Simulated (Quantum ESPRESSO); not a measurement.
# ZrS2 (P-3m1): phonons by level of theory, part 6 of 9

How much do the vibrations of ZrS2 (P-3m1) move from one level of theory to another?

Quantum ESPRESSO 7.5; DFT LDA, scalar-relativistic, plane waves, PseudoDojo norm-conserving pseudopotentials.

So far, frequency from the forces (cm⁻¹): step 14 (check by a frozen phonon, PBEsol, PseudoDojo NC) 323; step 15 (mode 4) 159; step 20 (PBE PseudoDojo norm-conserving, cell volume +16.4 %) 319; step 21 (PBE PseudoDojo norm-conserving, cell volume +16.4 %, mode 4) 146.

## Step 24: Hessian of the dispersion term, PBE+D3(BJ), GBRV ultrasoft

Level of this step: DFT PBE+D3(BJ), scalar-relativistic, plane waves, GBRV ultrasoft pseudopotentials (Quantum ESPRESSO).

The dispersion term is no part of the electronic response, so its second derivatives are made apart and read by ph.x.

Contents of d3hess.in:

```
&input
   prefix = 'x'
   outdir = './tmp'
   step = 0.001
/
```

Started as:

```
$ d3hess.x -in d3hess.in > d3hess.out
```

Output:

```text
[banner, memory and clock lines left out]
Program d3hess v.7.5

     ./tmp/x.save/

     IMPORTANT: XC functional enforced from input :
     Exchange-correlation= PBE
                           (   1   4   3   4   0   0   0)
     Any further DFT definition will be discarded
     Please, verify this is what you really want

     G-vector sticks info

     Check: negative core charge=   -0.000002

     negative rho (up, down):  6.312E-02 0.000E+00

     Differentiation step:           0.001000000000
     DFT-D3 version:    4
     DFT-D3 threebody: F
     Using a general (and memory consuming) algorithm for any q

 |G(force)| =   2.5544821399080639E-002  supercell gradient
 |G(force)| =   6.4299103285706525E-004  supercell gradient for atoms in the unit cell
 |G(force)| =   6.4299103285706525E-004  unit cell gradient

     Number of images for CN:    7   7   4

     Number of images for VdW:   16  16   9

     DFT-D3 dispersion forces in the unit cell:
     atom    1 type  1   force =     0.00000000   -0.00000000    0.00000000
     atom    2 type  2   force =     0.00000002   -0.00000001   -0.00064296
     atom    3 type  2   force =    -0.00000002    0.00000001    0.00064296

     Number of cells replicated along each semiaxis:   16  16   9

     Number of cells used for Hessian allocations:   16  16   9
     Number of cells in the supercell (Hessian):     20691
     Number of atoms in the supercell (Hessian):     62073
     Hessian allocation dimensions:   1675971

     Three body terms in DFT-D3 disabled for Hessian calculation
     Displacement step:    1   1  -1

 |G(force)| =   2.7646014200780836E-002  supercell gradient
 |G(force)| =   6.4316839932113904E-004  supercell gradient for atoms in the unit cell
 |G(force)| =   6.4316839932113904E-004  unit cell gradient
     Displacement step:    1   1   1

 |G(force)| =   2.7646226059976766E-002  supercell gradient
 |G(force)| =   6.4316839932113774E-004  supercell gradient for atoms in the unit cell
 |G(force)| =   6.4316839932113774E-004  unit cell gradient
 |H(unit cell)| =   4.5747886842932115E-007
     Displacement step:    1   2  -1

 |G(force)| =   2.7646184460353992E-002  supercell gradient
 |G(force)| =   6.4314748415278682E-004  supercell gradient for atoms in the unit cell
 |G(force)| =   6.4314748415278682E-004  unit cell gradient
     Displacement step:    1   2   1

 |G(force)| =   2.7646014046299263E-002  supercell gradient
 |G(force)| =   6.4314748415278552E-004  supercell gradient for atoms in the unit cell
 |G(force)| =   6.4314748415278552E-004  unit cell gradient
 |H(unit cell)| =   3.9432413662074880E-007
     Displacement step:    1   3  -1

 |G(force)| =   2.7646226659386784E-002  supercell gradient
 |G(force)| =   6.4334292063873341E-004  supercell gradient for atoms in the unit cell
 |G(force)| =   6.4334292063873341E-004  unit cell gradient
     Displacement step:    1   3   1

 |G(force)| =   2.7646389691321271E-002  supercell gradient
 |G(force)| =   6.4334292063871683E-004  supercell gradient for atoms in the unit cell
 |G(force)| =   6.4334292063871683E-004  unit cell gradient
 |H(unit cell)| =   8.2559684986201589E-007
     Displacement step:    2   1  -1

 |G(force)| =   2.5544816130138991E-002  supercell gradient
 |G(force)| =   6.4321334321423753E-004  supercell gradient for atoms in the unit cell
 |G(force)| =   6.4321334321423753E-004  unit cell gradient
     Displacement step:    2   1   1

 |G(force)| =   2.5545248676660467E-002  supercell gradient
 |G(force)| =   6.4316111128409940E-004  supercell gradient for atoms in the unit cell
 |G(force)| =   6.4316111128409940E-004  unit cell gradient
 |H(unit cell)| =   4.9676152998604879E-007
     Displacement step:    2   2  -1

 |G(force)| =   2.5545183928562858E-002  supercell gradient
 |G(force)| =   6.4313976625365160E-004  supercell gradient for atoms in the unit cell
 |G(force)| =   6.4313976625365160E-004  unit cell gradient
     Displacement step:    2   2   1

 |G(force)| =   2.5544833225250297E-002  supercell gradient
 |G(force)| =   6.4316497952221583E-004  supercell gradient for atoms in the unit cell
 |G(force)| =   6.4316497952221583E-004  unit cell gradient
 |H(unit cell)| =   3.8782996909444258E-007
     Displacement step:    2   3  -1

 |G(force)| =   2.5544842050586391E-002  supercell gradient
 |G(force)| =   6.4289220211646869E-004  supercell gradient for atoms in the unit cell
 |G(force)| =   6.4289220211646869E-004  unit cell gradient
     Displacement step:    2   3   1

 |G(force)| =   2.5545049333952751E-002  supercell gradient
 |G(force)| =   6.4323563464497126E-004  supercell gradient for atoms in the unit cell
 |G(force)| =   6.4323563464497126E-004  unit cell gradient
 |H(unit cell)| =   5.4401978449492218E-007
     Displacement step:    3   1  -1

 |G(force)| =   2.4904311358523747E-002  supercell gradient
 |G(force)| =   6.4316111128408314E-004  supercell gradient for atoms in the unit cell
 |G(force)| =   6.4316111128408314E-004  unit cell gradient
     Displacement step:    3   1   1

 |G(force)| =   2.4904507175899340E-002  supercell gradient
 |G(force)| =   6.4321334321420999E-004  supercell gradient for atoms in the unit cell
 |G(force)| =   6.4321334321420999E-004  unit cell gradient
 |H(unit cell)| =   4.9676152998344839E-007
     Displacement step:    3   2  -1

 |G(force)| =   2.4904310955372776E-002  supercell gradient
 |G(force)| =   6.4316497952223968E-004  supercell gradient for atoms in the unit cell
 |G(force)| =   6.4316497952223968E-004  unit cell gradient
     Displacement step:    3   2   1

 |G(force)| =   2.4904459932171608E-002  supercell gradient
 |G(force)| =   6.4313976625363827E-004  supercell gradient for atoms in the unit cell
 |G(force)| =   6.4313976625363827E-004  unit cell gradient
 |H(unit cell)| =   3.8782996909670776E-007
     Displacement step:    3   3  -1

 |G(force)| =   2.4904362928699117E-002  supercell gradient
 |G(force)| =   6.4323563464499793E-004  supercell gradient for atoms in the unit cell
 |G(force)| =   6.4323563464499793E-004  unit cell gradient
     Displacement step:    3   3   1

 |G(force)| =   2.4904282169490380E-002  supercell gradient
 |G(force)| =   6.4289220211649373E-004  supercell gradient for atoms in the unit cell
 |G(force)| =   6.4289220211649373E-004  unit cell gradient
 |H(unit cell)| =   5.4401978450332030E-007

     Writing Hessian on file: ./tmp/x.hess

Note: The following floating-point exceptions are signalling: IEEE_UNDERFLOW_FLAG
```

The job ended after 2.2 s (1 thread of Arm Neoverse V1, shared host).

## Step 25: Zone-centre response, PBE+D3(BJ), GBRV ultrasoft

It starts from a fresh copy of the ground state of step 23.

Contents of ph.in:

```
phonons
&inputph
   prefix = 'x'
   outdir = './tmp'
   fildyn = 'g.dyn'
   tr2_ph = 1.0d-18
   epsil = .true.
/
0.000000000000 0.000000000000 0.000000000000
```

Started as:

```
$ OMP_NUM_THREADS=1 mpirun -n 8 ph.x -nk 8 -in ph.in > ph.out
```

Output:

```text
[banners, grids, parts of the stress and lines that vanish by symmetry left out]
[banner, memory and clock lines left out]
Program PHONON v.7.5

[...]
Exchange-correlation= PBE
                           (   1   4   3   4   0   0   0)
[...]
kinetic-energy cut-off    =      40.0000  Ry
     charge density cut-off    =     240.0000  Ry
     convergence threshold     =      1.0E-18
[...]
Exchange-correlation= PBE
                           (   1   4   3   4   0   0   0)
[...]
q = (   0.0000000   0.0000000   0.0000000 )
     13 Sym.Ops. (with q -> -q+G )
     G cutoff =  286.6067  (  27641 G-vectors)     FFT grid: ( 36, 36, 54)
     G cutoff =  191.0712  (  15025 G-vectors)  smooth grid: ( 27, 27, 45)
     number of k points=    43
[...]
Mode symmetry, D_3d (-3m)  point group:
[...]
Dielectric constant
[...]
End of electric fields calculation
          Dielectric constant in cartesian axis
[...]
atom    2  S     Mean Z*:       -2.71258
[...]
atom    3  S     Mean Z*:       -2.71258
[...]
q = (    0.000000000   0.000000000   0.000000000 )
[...]
freq (    1) =       0.216756 [THz] =       7.230201 [cm-1]
     freq (    2) =       0.352093 [THz] =      11.744566 [cm-1]
     freq (    3) =       0.352093 [THz] =      11.744566 [cm-1]
     freq (    4) =       4.704412 [THz] =     156.922284 [cm-1]
     freq (    5) =       4.704412 [THz] =     156.922284 [cm-1]
     freq (    6) =       7.511500 [THz] =     250.556656 [cm-1]
     freq (    7) =       7.511500 [THz] =     250.556657 [cm-1]
     freq (    8) =       9.640847 [THz] =     321.584048 [cm-1]
     freq (    9) =       9.704289 [THz] =     323.700230 [cm-1]
[...]
Mode symmetry, D_3d (-3m)  point group:
     freq (   1-   1) =          7.2  [cm-1]   --> A_2u L_2'       I
     freq (   2-   3) =         11.7  [cm-1]   --> E_u  L_3'       I
     freq (   4-   5) =        156.9  [cm-1]   --> E_u  L_3'       I
     freq (   6-   7) =        250.6  [cm-1]   --> E_g  L_3        R
     freq (   8-   8) =        321.6  [cm-1]   --> A_1g L_1        R
     freq (   9-   9) =        323.7  [cm-1]   --> A_2u L_2'       I
```

Wall time 3.1 min (8 MPI ranks).

This step gave:

* miss of the charge sum rule: 0.05905 e
* largest acoustic frequency at the zone centre before the sum rule: 11.74 cm⁻¹
* highest optical zone-centre mode (no LO-TO term): 323.7 cm⁻¹
* lowest optical zone-centre mode: 156.9 cm⁻¹
* mean high-frequency dielectric constant: 10.46
* largest Born charge in size (third of the trace): 5.411 e

Born charge (rows field, columns displacement), before the sum rule (e), principal values of the symmetric part by kind of site:

| atom | atoms with these values | low | middle | high | mean |
| --- | --- | --- | --- | --- | --- |
| Zr1 | 1 | 2.11 | 7.06 | 7.06 | 5.41 |
| S2 | 2 | -3.56 | -3.56 | -1.06 | -2.73 |

In full for Zr1:

```
7.06 0.00 0.00
0.00 7.06 0.00
0.00 0.00 2.11
```

The acoustic modes at Γ come out as far as 11.7 cm⁻¹ from zero, where they should vanish, a sizeable error of basis and grid; the Born charges miss their sum rule by 0.059 e, too much: mesh or cutoff is short for the field response.

## Step 26: Zone-centre analysis, PBE+D3(BJ), GBRV ultrasoft

Contents of dynmat.in:

```
&input
   fildyn = 'g.dyn'
   asr = 'crystal'
   fileig = 'dynmat.eig'
   lperm = .true.
/
```

Started as:

```
$ dynmat.x -in dynmat.in > dynmat.out
```

Output:

```text
[banners, grids, parts of the stress and lines that vanish by symmetry left out]
[banner, memory and clock lines left out]
Program DYNMAT v.7.5

     Reading Dynamical Matrix from file g.dyn
     ...Force constants read
     ...epsilon and Z* read
     Acoustic Sum Rule: || Z*(ASR) - Z*(orig)|| =    4.843175E-02
     Acoustic Sum Rule: ||dyn(ASR) - dyn(orig)||=    1.113213E-03
     A direction for q was not specified:TO-LO splitting will be absent

     Polarizability (A^3 units)
     multiply by 0.240830 for Clausius-Mossotti correction
        59.306592   -0.000000    0.000000
        -0.000000   59.306592    0.000000
[...]
IR activities are in (D/A)^2/amu units

# mode   [cm-1]    [THz]      IR
    1     -0.00   -0.0000    0.0000
    2      0.00    0.0000    0.0000
[...]
8    321.58    9.6408    0.0000
    9    323.62    9.7020    2.7438

Electronic dielectric permittivity tensor (relative, adimensional)
[...]
... with zone-center polar mode contributions
[...]
-0.000000   53.316416    0.000000
        -0.000000    0.000000    7.421906

[end of the log left out, with the tail of the file of modes that dynmat.x writes under the same name]
```

Run time: 0.46 s. Hardware: 1 thread.

Numbers from this step:

```
highest optical zone-centre mode (no LO-TO term) : 323.6 cm⁻¹
lowest optical zone-centre mode                  : 156.5 cm⁻¹
mean static dielectric constant                  : 38.02
```

Unit eigenvectors of the mass-weighted matrix after the sum rule; no LO-TO term. Modes at Γ, with each element's share of the kinetic energy:

| mode | frequency (cm⁻¹) | Zr % | S % |
| --- | --- | --- | --- |
| 1 | 0.0 | 59 | 41 |
| 2 | 0.0 | 59 | 41 |
| 3 | 0.0 | 59 | 41 |
| 4 | 156.5 | 41 | 59 |
| 5 | 156.5 | 41 | 59 |
| 6 | 250.6 | 0 | 100 |
| 7 | 250.6 | 0 | 100 |
| 8 | 321.6 | 0 | 100 |
| 9 | 323.6 | 41 | 59 |

With PBE+D3(BJ) and GBRV ultrasoft the highest optical mode lies at 324 cm⁻¹, -0.8 % from the first level, in a cell 3.3 % larger.

## Step 27: Check by a frozen phonon, PBE+D3(BJ), GBRV ultrasoft

The atoms are moved along one mode, by 0.015 Å at most in any Cartesian component, and the restoring forces give its frequency without the response code: a check of the response kernel of this functional.

Contents of frozen.in:

```
&control
   calculation = 'scf'
   prefix = 'x'
   outdir = './tmp'
   pseudo_dir = './pseudo'
   tprnfor = .true.
/
&system
   ibrav = 0
   nat = 3
   ntyp = 2
   ecutwfc = 40.0
   ecutrho = 240.0
   occupations = 'fixed'
   nbnd = 14
   vdw_corr = 'grimme-d3'
   dftd3_version = 4
   dftd3_threebody = .false.
/
&electrons
   conv_thr = 1.0d-11
   mixing_beta = 0.7
   electron_maxstep = 100
/
ATOMIC_SPECIES
 Zr     91.2240  Zr.upf
 S      32.0600  S.upf
CELL_PARAMETERS angstrom
     3.633444873    0.000000000    0.000000000
    -1.816722435    3.146655564    0.000000000
     0.000000000    0.000000000    5.717029818
ATOMIC_POSITIONS crystal
 Zr     0.000000000   0.000000000   0.001844174
 S      0.666666667   0.333333333   0.741943400
 S      0.333333333   0.666666667   0.252809120
K_POINTS automatic
 9 9 4 0 0 0
```

Started as:

```
$ OMP_NUM_THREADS=1 mpirun -n 8 pw.x -nk 8 -in frozen.in > frozen.out
```

Output:

```text
[banners, grids, parts of the stress and lines that vanish by symmetry left out]
[banner, memory and clock lines left out]
Program PWSCF v.7.5

[...]
kinetic-energy cutoff     =      40.0000  Ry
     charge density cutoff     =     240.0000  Ry
     scf convergence threshold =      1.0E-11
[...]
Exchange-correlation=  SLA  PW   PBX  PBC
                           (   1   4   3   4   0   0   0)
[...]
6 Sym. Ops. (no inversion) found
[...]
number of k points=    43
[...]
End of self-consistent calculation
[...]
highest occupied, lowest unoccupied level (ev):     7.8718    8.5744
!    total energy              =    -147.76864301 Ry
[...]
convergence has been achieved in  15 iterations
[...]
atom    1 type  1   force =     0.00000000   -0.00000000   -0.01441038
     atom    2 type  2   force =     0.00000000   -0.00000000    0.00716283
     atom    3 type  2   force =     0.00000000    0.00000000    0.00724755
     Total force =     0.017649     Total SCF correction =     0.000005

     XML data file, charge density, pseudopotentials, collected wavefunctions
```

The job ended after 7.1 s (8 MPI ranks; 56 s of CPU time).

Numbers from this step:

| Property | Result |
| --- | --- |
| gap on the k-mesh | 0.7026 eV |
| frequency from the forces | 323.7 cm⁻¹ |
| frequency from linear response | 323.6 cm⁻¹ |

The forces give 323.7 cm⁻¹ against 323.6 cm⁻¹ from linear response after the sum rule.

## Step 28: Check by a frozen phonon, PBE+D3(BJ), GBRV ultrasoft

The atoms are moved along one mode, by 0.015 Å at most in any Cartesian component, and the restoring forces give its frequency without the response code: a check of the response kernel of this functional.

frozen.in, as its differences from that of step 27:

```diff
@@ -32,5 +32,5 @@
 ATOMIC_POSITIONS crystal
- Zr     0.000000000   0.000000000   0.001844174
- S      0.666666667   0.333333333   0.741943400
- S      0.333333333   0.666666667   0.252809120
+ Zr     0.001896795   0.003350589   0.000000000
+ S      0.663967619   0.328566367   0.744567140
+ S      0.330634286   0.661899701   0.255432860
 K_POINTS automatic
```

Output:

```text
[banners, grids, parts of the stress and lines that vanish by symmetry left out]
[banner, memory and clock lines left out]
Program PWSCF v.7.5

[...]
kinetic-energy cutoff     =      40.0000  Ry
     charge density cutoff     =     240.0000  Ry
     scf convergence threshold =      1.0E-11
[...]
Exchange-correlation=  SLA  PW   PBX  PBC
                           (   1   4   3   4   0   0   0)
[...]
number of k points=   163
[...]
End of self-consistent calculation
[...]
highest occupied, lowest unoccupied level (ev):     7.8725    8.5748
!    total energy              =    -147.76890839 Ry
[...]
convergence has been achieved in  13 iterations
[...]
atom    1 type  1   force =    -0.00025973   -0.00340016   -0.00001063
     atom    2 type  2   force =     0.00014924    0.00157413   -0.00016633
     atom    3 type  2   force =     0.00011049    0.00182603    0.00017696
     Total force =     0.004187     Total SCF correction =     0.000009

     XML data file, charge density, pseudopotentials, collected wavefunctions
```

Run time: 17 s. Hardware: 8 MPI ranks.

Numbers from this step:

- gap on the k-mesh: 0.7023 eV
- frequency from the forces: 157.2 cm⁻¹
- frequency from linear response: 156.5 cm⁻¹

The forces give 157.2 cm⁻¹ against 156.5 cm⁻¹ from linear response after the sum rule and 156.9 cm⁻¹ before it.

(Continued in part 7 of 9.)

[Host names and launcher messages were left out of these logs when they were recorded.]

[Logs are printed without paths, hosts, clocks, repeated set-up lines and the standing remarks that a program may print on its own settings, such as how far it seeks lower states.]

[Hosts, paths, dates, database ids (printed as entryN), source tags and the programs' standing remarks are cut or masked in the printed files.]
